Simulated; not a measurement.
## What other settings do to the phonons of LiBr (Fm-3m)

Aim: a phonon run on LiBr (Fm-3m) at the usual settings, then tests of other inputs against it.

Program: an electronic-structure code. Level of theory: DFT LDA, scalar-relativistic, plane waves, PAW. Results are calculated unless marked as measured.

## Step 1: The starting structure

It takes space group Fm-3m (No. 225, cubic). The conventional cell has a = 5.310 Å, b = 5.310 Å, c = 5.310 Å, α = 90.00°, β = 90.00°, γ = 90.00°. Nearest to Li lie 6 Br at 2.66 Å. Nearest to Br lie 6 Li at 2.66 Å. Farther neighbours and most contacts between anions are not listed.

As a file:

```cif
data_structure
_symmetry_space_group_name_H-M 'Fm-3m'
_symmetry_Int_Tables_number 225
_cell_length_a 5.3102
_cell_length_b 5.3102
_cell_length_c 5.3102
_cell_angle_alpha 90.000
_cell_angle_beta 90.000
_cell_angle_gamma 90.000
_cell_volume 149.73
loop_
_atom_site_label
_atom_site_type_symbol
_atom_site_symmetry_multiplicity
_atom_site_Wyckoff_symbol
_atom_site_fract_x
_atom_site_fract_y
_atom_site_fract_z
_atom_site_occupancy
Li1 Li 4 a 0.00000 0.00000 0.00000 1
Br1 Br 4 b 0.50000 0.00000 0.00000 1
```

## Step 2: Zone-centre response

The cell comes from relaxations at this level that are not shown. The zone centre comes first: it holds the modes that light can see, as far as symmetry allows. The response to a homogeneous field gives the Born charges and the dielectric tensor, and its change with displacement the Raman tensors.

input.yaml

```yaml
crystal:
  lattice:
    - [0.0, 2.6550790703, 2.6550790703]
    - [2.6550790703, 0.0, 2.6550790703]
    - [2.6550790703, 2.6550790703, 0.0]
  atoms:
    - { symbol: Li, position: [0.0, 0.0, 0.0] }
    - { symbol: Br, position: [0.5, 0.5, 0.5] }
kpoints:
  mp_grid: { grid: [8, 8, 8] }
hamiltonian:
  xc: lda
scf:
  occupations: { method: fixed }
output:
  eigenvalues: true
phonons:
  method: dfpt
  dielectric: true
  rigid_motions: translations
  raman: true
```

Command:

```bash
dft run input.yaml --threads 4 --pin off --max-ram 7168MiB --backend cpu --events-out ev --progress --plain --runs-dir out
```

Numbers of over 12 decimals in the logs are rounded to 6 here.

What it wrote:

```text
Engine: dft, x86_64-unknown-linux-gnu
Pseudopotentials: kind: paw
Pseudopotential: Li, paw, valence charge 3, recommended cutoff 420 eV (normal), Li.paw
Pseudopotential: Br, paw, valence charge 7, recommended cutoff 420 eV (normal), Br.paw
Functional definition: SPW92
  exchange = slater_x
  correlation = pw_c
Crystal: 2 atoms, lattice volume = 37.434 Å³
Basis set: ecut = 420 eV, 725 PW (Γ), exchange–correlation on 54×54×54 points (8 copies of the dense FFT grid, shifted against one another)
Bands: 9, of which v1, the nominal top of the filled ones, is band 5 counted from 1 (4 counted from 0)
Symmetry: 48 space group operations
k-points: 59 of 512 (irreducible under 8 space group operations, time reversal used)
Non-local potential: Li, projectors of the file, l = 0: 3, l = 1: 2, l = 2: 1
Non-local potential: Br, projectors of the file, l = 0: 2, l = 1: 2, l = 2: 2
PAW form: soft (Blöchl's): semilocal exchange-correlation on the pseudo side does not see the compensation charge
PAW frozen core: Br, regenerated for the run's functional, and the local potential with it (the file was generated under x = pbe(κ = 0.804, μ = 0.219515), c = pbe(β = 0.066725))
PAW one-centre angular grid: Li, 110 points (default); XC on 64 Gauss nodes
PAW one-centre angular grid: Br, 110 points (default); XC on 64 Gauss nodes
Initial density: superposition of atomic densities (neutral atoms: chi_scale 0, normalization atom), corrected by the library's trained network
Initial wavefunctions: pseudopotential atomic-orbital guess
Functional: x = slater, c = lda
SCF iter   1: F=—  HF=-2898.681534 eV  |F-HF|=—  |Δ(HF+E_count)|=         —  Δρ=5.13e-3  dr2=4.25e-3  ethr=1.77e-3  ⟨swp⟩=5.0  Hψ=3165  notcnv=0  defer=109
preconditioner: auto → none  [insulator: Δε(μ)=5.152 eV  Ē_g=13.285 eV  n_scr=8 (ndim 8)  ℏωp=17.2 eV  f_vac=0.000  ε∞_Penn≈2.7]
SCF iter   2: F=—  HF=-2898.677372 eV  |F-HF|=—  |Δ(HF+E_count)|=   4.16e-3  Δρ=2.32e-3  dr2=9.31e-4  ethr=4.25e-5  ⟨swp⟩=2.0  Hψ=1408  notcnv=0  defer=114
SCF iter   3: F=—  HF=-2898.676553 eV  |F-HF|=—  |Δ(HF+E_count)|=   8.19e-4  Δρ=1.60e-4  dr2=4.67e-6  ethr=9.31e-6  ⟨swp⟩=2.0  Hψ=919  notcnv=0  defer=114
SCF iter   4: F=—  HF=-2898.676553 eV  |F-HF|=—  |Δ(HF+E_count)|=   3.64e-7  Δρ=2.44e-5  dr2=3.92e-7  ethr=4.67e-8  ⟨swp⟩=2.6  Hψ=783  notcnv=0  defer=60
SCF iter   5: F=—  HF=-2898.676551 eV  |F-HF|=—  |Δ(HF+E_count)|=   1.93e-6  Δρ=5.71e-6  dr2=3.46e-9  ethr=3.92e-9  ⟨swp⟩=2.0  Hψ=752  notcnv=0  defer=21
SCF iter   6: F=—  HF=-2898.676551 eV  |F-HF|=—  |Δ(HF+E_count)|=  5.41e-10  Δρ=1.19e-6  dr2=1.49e-10  ethr=3.46e-11  ⟨swp⟩=2.0  Hψ=644  notcnv=0  defer=21
SCF iter   7: F=-2898.676551 eV  HF=-2898.676551 eV  |F-HF|=9.09e-13  |Δ(HF+E_count)|=  5.46e-12  Δρ=2.90e-8  dr2=2.16e-13  ethr=1.00e-12  ⟨swp⟩=8.4  Hψ=3180  notcnv=0
SCF 1 converged in 7 iterations: F = -2898.676551 eV  dr2 = 2.16e-13
  greatest PAW one-centre occupation: 1.000 electrons in one spin orbital (limit 2), on the Li atom at site 0 (counted from 0), in its partial waves of l = 0
DFPT response loops at Γ: preconditioner auto → none (the input reference at scf.mixing.eps_inf says where Resta's filter doesn't serve); β = 0.50; Broyden in place of MSR1
── the response to a field inside a basis, on 10×10×10 k-points: an SCF that follows is theirs, and a resumed run solves both again ──
Bands: 6, of which v1, the nominal top of the filled ones, is band 5 counted from 1 (4 counted from 0)
k-points: 110 of 1000 (irreducible under 12 space group operations)
Initial density: handed on by an earlier stage of this run
Initial wavefunctions: pseudopotential atomic-orbital guess (no wavefunctions were taken with the density)
Eigensolver: Dense (110 Hₖ)
SCF iter   1: F=—  HF=-2898.676654 eV  |F-HF|=—  |Δ(HF+E_count)|=         —  Δρ=7.34e-5  dr2=3.60e-7  ethr=1.00e-1
preconditioner: auto → none  [insulator: Δε(μ)=5.262 eV  Ē_g=11.266 eV  n_scr=8 (ndim 8)  ℏωp=17.2 eV  f_vac=0.000  ε∞_Penn≈3.3]
SCF iter   2: F=—  HF=-2898.676654 eV  |F-HF|=—  |Δ(HF+E_count)|=   3.56e-7  Δρ=3.70e-5  dr2=8.96e-8  ethr=3.60e-9
SCF iter   3: F=—  HF=-2898.676654 eV  |F-HF|=—  |Δ(HF+E_count)|=   1.24e-7  Δρ=1.51e-6  dr2=1.28e-9  ethr=8.96e-10
SCF iter   4: F=-2898.676654 eV  HF=-2898.676654 eV  |F-HF|=4.55e-13  |Δ(HF+E_count)|=  4.69e-10  Δρ=2.27e-7  dr2=9.32e-12  ethr=1.28e-11
SCF 1 converged in 4 iterations: F = -2898.676654 eV  dr2 = 9.32e-12
DFPT response loops at Γ: mixed as the last ones told, above
DFPT response loops at Γ: mixed as the last ones told, above
SCF converged after 7 iterations
Free energy (F): -2898.676551 eV
Harris-Foulkes:  -2898.676551 eV  (|F-HF|=9.09e-13)
Internal energy: -2898.676551 eV  (E = F + TS)
E sigma→0 (E₀):  -2898.676551 eV
Fermi energy:    2.771752 eV
--- Per-component energies (eV) ---
  E_band       = -94.714493
  E_kinetic    = 157.229716
  E_local      = -293.328123  (includes V_loc(G=0)·N_el)
  E_nonlocal   = 38.985829
  E_hartree    = 73.172735
  E_xc         = -273.156981
  E_vxc        = -120.346797  (∫ρ·V_xc dr)
  E_paw        = -2179.177656  (= ΣΔE_a)
  E_vpaw       = -23.600580  (= ΣTr[D̂ρ^β])
  E_aug_tail   = -0.000004  (compensation charges beyond the density's cutoff)
  E_ewald      = -422.608577
  E_core_change = 0.206511  (= ΣΔE_core)
  E_smearing   = -0.000000  (= −TS)
  E_closure    = 0.000000  (closes the sum)
  Σ components = -2898.676551   (vs F -2898.676551, Δ=0.00e0)
--- Band table (eV; the first three rows and the last of 59) ---
  k-point 0: bands = ["-40.4159", "-11.1168", "2.7718", "2.7718", "2.7718", "7.9215", "13.2338", "13.2338", "13.2338"]
  k-point 1: bands = ["-40.4156", "-11.0366", "2.0741", "2.7201", "2.7201", "8.4669", "12.4945", "13.0789", "13.0789"]
  k-point 2: bands = ["-40.4148", "-10.8310", "0.7884", "2.6040", "2.6040", "8.7626", "11.8714", "11.8714", "12.7851"]
  k-point 58: bands = ["-40.4130", "-10.2521", "0.1633", "0.1633", "1.4013", "11.0181", "11.2939", "12.3475", "12.3475"]
--- Phonons (Γ-DFPT): 2 representative perturbations + reference, on 59 of 512 k-points (Σ response iterations 7) ---
  k mesh reduced under 8 symmetry operations, with k and −k counted as one. Each operation leaves every solved perturbation unchanged. A smaller set is not considered because the run solves the response to a homogeneous field
  ASR residual: 4.960e-5 → 0.000e0 eV/Å²; symmetrization residual: 1.242e-8 eV/Å²
  ASR residual per site (eV/Å²): 3.33e-6 4.96e-5
  Γ frequencies (cm⁻¹): 0.00 0.00 0.00 195.98 195.98 195.98
  ε∞ (high-frequency dielectric tensor):
        3.689493     0.000000    -0.000000
        0.000000     3.689493    -0.000000
       -0.000000    -0.000000     3.689493
  ε⁰ (static dielectric tensor: ions relaxed, cell fixed):
       11.564395    -0.000000    -0.000000
       -0.000000    11.564395    -0.000000
       -0.000000    -0.000000    11.564395
  ε⁰ − ε∞ (ionic part):
        7.874902    -0.000000    -0.000000
       -0.000000     7.874902    -0.000000
       -0.000000    -0.000000     7.874902
  softest optical mode at Γ: 195.98 cm⁻¹; the repairs (sum rule, projections) moved no ω² at Γ by more than (0.41 cm⁻¹)²
  Born effective charges Z* (e; rows j = field, columns β = displacement):
    site 0:
         1.21212   -0.00000   -0.00000
        -0.00000    1.21212   -0.00000
         0.00000    0.00000    1.21212
    site 1:
        -1.21212    0.00000    0.00000
         0.00000   -1.21212    0.00000
        -0.00000   -0.00000   -1.21212
  Z* charge neutrality: 2.690e-4 e pre-enforcement
  solved inside a basis spanned on kpoints, on 10×10×10 k-points: ε∞ is read to err by 8.3e-3, Z* by 7.6e-3 e (field_mesh: kpoints solves on kpoints); Z* is corrected for what the basis lacks
  Raman tensors (in the event stream and the table raman_tensors.tsv): an entry may err by 1.9e-4 Å², one of the second-order susceptibility by 9.6e-21 pm/V (basis, points and sum rule); their sum over the sites missed zero by 9.320e-22 Å² ahead of its enforcement
  optical modes at Γ without the LO–TO term, one row a degenerate level:
      ω (cm⁻¹)  modes    IR ((D/Å)²/amu)  static Raman (Å⁴/amu)  depolarisation
        195.98      3            15.9253                 0.0000               —
  optical modes at Γ + LO–TO along q̂ = [1.0000, 0.0000, 0.0000]:
      ω (cm⁻¹)  modes    IR ((D/Å)²/amu)  static Raman (Å⁴/amu)  depolarisation
        195.98      2            10.6169                 0.0000               —
        346.97      1             5.3084                 0.0000               —
  optical modes at Γ + LO–TO along q̂ = [0.0000, 1.0000, 0.0000]:
      ω (cm⁻¹)  modes    IR ((D/Å)²/amu)  static Raman (Å⁴/amu)  depolarisation
        195.98      2            10.6169                 0.0000               —
        346.97      1             5.3084                 0.0000               —
  optical modes at Γ + LO–TO along q̂ = [0.0000, 0.0000, 1.0000]:
      ω (cm⁻¹)  modes    IR ((D/Å)²/amu)  static Raman (Å⁴/amu)  depolarisation
        195.98      2            10.6169                 0.0000               —
        346.97      1             5.3084                 0.0000               —
```

Wall time 39 s (4 threads of AMD EPYC 7R43, shared host); peak memory 0.61 GiB; 2.2 min of CPU time.

Reading the cycles: dr2 is the Hartree energy of the density residual (eV), the measure of convergence; HF is the Harris–Foulkes estimate of the energy, which meets the free energy F at convergence.

This step gave:

```
gap on the k-mesh                                       : 5.150 eV
volume per atom                                         : 18.72 Å³
sum-rule residual before enforcement                    : 4.96e-5 eV/Å²
miss of the charge sum rule                             : 2.69e-4 e
estimated error of the dielectric tensor                : 0.008337
estimated error of the Born charges                     : 0.007577 e
point group                                             : m-3m
highest optical mode at the zone centre (no LO-TO term) : 196.0 cm⁻¹
lowest optical zone-centre mode                         : 196.0 cm⁻¹
mean high-frequency dielectric constant                 : 3.690
largest Born charge (third of the trace)                : 1.212 e
mean static dielectric constant                         : 11.56
top of the zone-centre spectrum with the field          : 347.0 cm⁻¹
```

Without the LO-TO term. Patterns of degenerate modes are one choice out of their space. The modes at Γ (shares of kinetic energy by element, %):

| mode | frequency (cm⁻¹) | symmetry | Li % | Br % |
| --- | --- | --- | --- | --- |
| 1 | 0.0 | acoustic | 8 | 92 |
| 2 | 0.0 | acoustic | 8 | 92 |
| 3 | 0.0 | acoustic | 8 | 92 |
| 4 | 196.0 | T1u | 92 | 8 |
| 5 | 196.0 | T1u | 92 | 8 |
| 6 | 196.0 | T1u | 92 | 8 |

Displacements in mode 5 (196.0 cm⁻¹), the largest set to 1:
```
Li1  1.00  0.00  0.00
Br2 -0.09  0.00  0.00
```

Before it was imposed, the acoustic sum rule was missed by 5.0e-5 eV/Å² and the charge sum rule by 2.7e-4 e. Small misses are needed for a sound result but don't prove that mesh and cutoff are converged. The lowest optical mode is real, 196 cm⁻¹.

## Step 3: Phonons on a q mesh

Stability and thermal properties need the whole zone. Linear response on a 4×4×4 q mesh gives force constants as far as a supercell of that size would, and the tensors from the zone-centre run are typed in so that the long-range dipole term is interpolated apart.

input.yaml, the sections that differ from step 2:

```yaml
phonons:
  method: dfpt
  qmesh: [4, 4, 4]
  temperatures: { t_max: 1000, t_step: 50 }
  qpath:
    path:
      - [[0.0, 0.0, 0.0], [0.5, 0.0, 0.5], [0.625, 0.25, 0.625]]
      - [[0.375, 0.375, 0.75], [0.0, 0.0, 0.0], [0.5, 0.5, 0.5], [0.5, 0.25, 0.75], [0.5, 0.0, 0.5]]
    npoints: 10
  non_analytic_term:
    high_frequency_dielectric_tensor: [[3.6895, 0.0, 0.0], [0.0, 3.6895, 0.0], [0.0, 0.0, 3.6895]]
    born_effective_charges:
      - { species: Li, tensor: [[1.2121, 0.0, 0.0], [0.0, 1.2121, 0.0], [0.0, 0.0, 1.2121]] }
      - { species: Br, tensor: [[-1.2121, 0.0, 0.0], [0.0, -1.2121, 0.0], [0.0, 0.0, -1.2121]] }
    source: "zone-centre run at this cell"
# crystal, kpoints, hamiltonian, scf, output: as in step 2
```

What it wrote:

```text
[...]
Crystal: 2 atoms, lattice volume = 37.434 Å³
Basis set: ecut = 420 eV, 725 PW (Γ), exchange–correlation on 54×54×54 points (8 copies of the dense FFT grid, shifted against one another)
Bands: 9, of which v1, the nominal top of the filled ones, is band 5 counted from 1 (4 counted from 0)
Symmetry: 48 space group operations
k-points: 29 of 512
[...]
SCF iter   1: F=—  HF=-2898.681524 eV  |F-HF|=—  |Δ(HF+E_count)|=         —  Δρ=5.13e-3  dr2=4.25e-3  ethr=1.77e-3  ⟨swp⟩=5.0  Hψ=1550  notcnv=0  defer=51
[...]
SCF iter   7: F=-2898.676551 eV  HF=-2898.676551 eV  |F-HF|=1.36e-12  |Δ(HF+E_count)|=  9.09e-12  Δρ=2.41e-8  dr2=1.05e-13  ethr=1.00e-12  ⟨swp⟩=8.4  Hψ=1580  notcnv=0
SCF 1 converged in 7 iterations: F = -2898.676551 eV  dr2 = 1.05e-13
[...]
NSCF: frozen V_eff on 29 k-points
[...]
DFPT response loops at q = (0, 0, 0) (fractional): preconditioner auto → none (the input reference at scf.mixing.eps_inf says where Resta's filter doesn't serve); β = 0.50; Broyden in place of MSR1
[...]
SCF converged after 7 iterations
Free energy (F): -2898.676551 eV
[...]
Internal energy: -2898.676551 eV  (E = F + TS)
E sigma→0 (E₀):  -2898.676551 eV
Fermi energy:    2.771752 eV
[...]
--- Band table (eV; the first three rows and the last of 29) ---
[...]
--- Phonons (Γ-DFPT): 2 representative perturbations + reference (Σ response iterations 7) ---
  ASR residual: 3.105e-5 → 0.000e0 eV/Å²; symmetrization residual: 7.520e-8 eV/Å²
  ASR residual per site (eV/Å²): 4.51e-6 3.10e-5
  Γ frequencies (cm⁻¹): 0.00 0.00 0.00 195.98 195.98 195.98
--- Phonons (arbitrary-q DFPT): 8 irreducible q on the 4×4×4 mesh ---
  q = [0.0000, 0.0000, 0.0000] (star 1, of the zone-centre solve; hermiticity 1.67e-7, symmetrization 2.76e-13): -0.00 0.00 0.00 195.98 195.98 195.98
  q = [0.0000, 0.0000, 0.2500] (star 8, 2 solved perturbations on 288 of 512 k-point pairs; hermiticity 1.34e-7, symmetrization 1.69e-13): 56.18 56.18 95.68 204.86 204.86 359.86
[...]
q = [0.0000, 0.2500, 0.2500] (star 6, 4 solved perturbations in 528 linear systems a pass and spin channel, the states on 164 of 512 k-point pairs; hermiticity 6.26e-8, symmetrization 1.10e-13): 60.95 60.95 105.22 203.04 203.04 288.42
[...]
sum rule: each row above includes the acoustic sum rule's correction from the zone centre's row sums; it moved no ω² by more than (0.42 cm⁻¹)²
  mesh force constants: q→R imaginary residual 2.21e-18; ASR residual 3.105e-5 → 0.000e0 eV/Å²; symmetrization residual 1.554e-15 eV/Å²
  interpolated dispersion: 63 rows × 6 modes
  density of states and harmonic sums: on the 20×20×20 q-mesh, interpolated from the force constants of a 4×4×4 supercell (with the dipole–dipole term of supplied tensors)
  largest difference from the sums on the solved wave vectors: F 1.21e-2 eV, S 1.61e-5 and C_V 3.99e-6 eV/K
  zero-point energy: 0.061526 eV/cell   skipped modes (ω ≤ 0): 3   left out of the sums: 6.25e-5 of the cell's modes: C_V's classical limit lies that fraction below 3 k_B per atom; for a crystal, a wire or a layer, F and S can be off by more, and a phonons.interpolated_qmesh denser along its periods is the remedy for the sampling
```

Elapsed: 53 s, on 4 threads; peak memory 0.65 GiB.

Numbers from this step:

- sum-rule residual before enforcement: 3.10e-5 eV/Å²
- lowest frequency on the path: 0 cm⁻¹
- highest frequency on the path or at a solved wavevector: 373.8 cm⁻¹
- mean frequency: 165.4 cm⁻¹
- Debye temperature (second moment): 344 K
- logarithmic mean frequency: 143.8 cm⁻¹
- lowest mode on the q mesh (acoustic modes at Γ apart): 56.18 cm⁻¹
- zero-point energy per atom: 30.76 meV
- heat capacity at 300 K: 23.41 J/(mol atoms K)
- vibrational entropy at 300 K: 34.99 J/(mol atoms K)
- edges of the widest gap between branches, on path and mesh: 130.8, 194.5 cm⁻¹

Frequencies (cm⁻¹) solved at each irreducible wavevector; negative means imaginary. Frequencies by wavevector, by row:

| q in reciprocal lattice units | star | mode 1 | mode 2 | mode 3 | mode 4 | mode 5 | mode 6 |
| --- | --- | --- | --- | --- | --- | --- | --- |
| 0 0 0 | 1 | 0 | 0 | 0 | 196 | 196 | 196 |
| 0 0 0.25 | 8 | 56.2 | 56.2 | 95.7 | 204.9 | 204.9 | 359.9 |
| 0 0 -0.5 | 4 | 76.6 | 76.6 | 130.8 | 214.5 | 214.5 | 373.8 |
| 0 0.25 0.25 | 6 | 61 | 61 | 105.2 | 203 | 203 | 288.4 |
| 0 0.25 -0.5 | 24 | 80.3 | 98.3 | 116.2 | 208.4 | 216.2 | 283.9 |
| 0 0.25 -0.25 | 12 | 77.8 | 88.6 | 118.2 | 210.4 | 212.4 | 317.6 |
| 0 -0.5 -0.5 | 3 | 78.1 | 78.1 | 114.8 | 205 | 205 | 221.4 |
| 0.25 -0.5 -0.25 | 6 | 100.7 | 102.5 | 102.5 | 216.1 | 216.1 | 248.4 |

Symmetry leaves 8 wavevectors to solve. The lowest mode among them, the acoustic zeros apart, lies at q = (0, 0, 0.25) and is real, 56.2 cm⁻¹.

## Step 4: Test: Raman by displacements

The change under test: Raman by displacements. Against the base run the input also has its own field response in place of the typed tensors and a cap on SCF iterations.

input.yaml, the sections that differ from step 3:

```yaml
scf:
  occupations: { method: fixed }
  max_iter: 100
phonons:
  method: fd
  dielectric: true
  rigid_motions: translations
  supercell: [1, 1, 1]
  raman: true
# crystal, kpoints, hamiltonian, output: as in step 3
```

What it wrote:

```text
Error: invalid value for `phonons.raman`: set with method: fd — Raman tensors are formed of the response to a field inside a basis, which finite displacements do not solve; remove raman or use method: dfpt
```

It took 0.07 s on 4 threads; peak memory 0.042 GiB.

The input was rejected at the start.

The program's message: “Error: invalid value for `phonons.raman`: set with method: fd — Raman tensors are formed of the response to a field inside a basis, which finite displacements do not solve; remove raman or use method: …”

The fault put into the input: Raman tensors asked of finite displacements.

[end of part 1 of 2]

[Logs are printed without paths, hosts, clocks, repeated set-up lines and the standing remarks that a program may print on its own settings, such as how far it seeks lower states.]

[Hosts, paths, dates, database ids (printed as entryN), source tags and the programs' standing remarks are cut or masked in the printed files.]
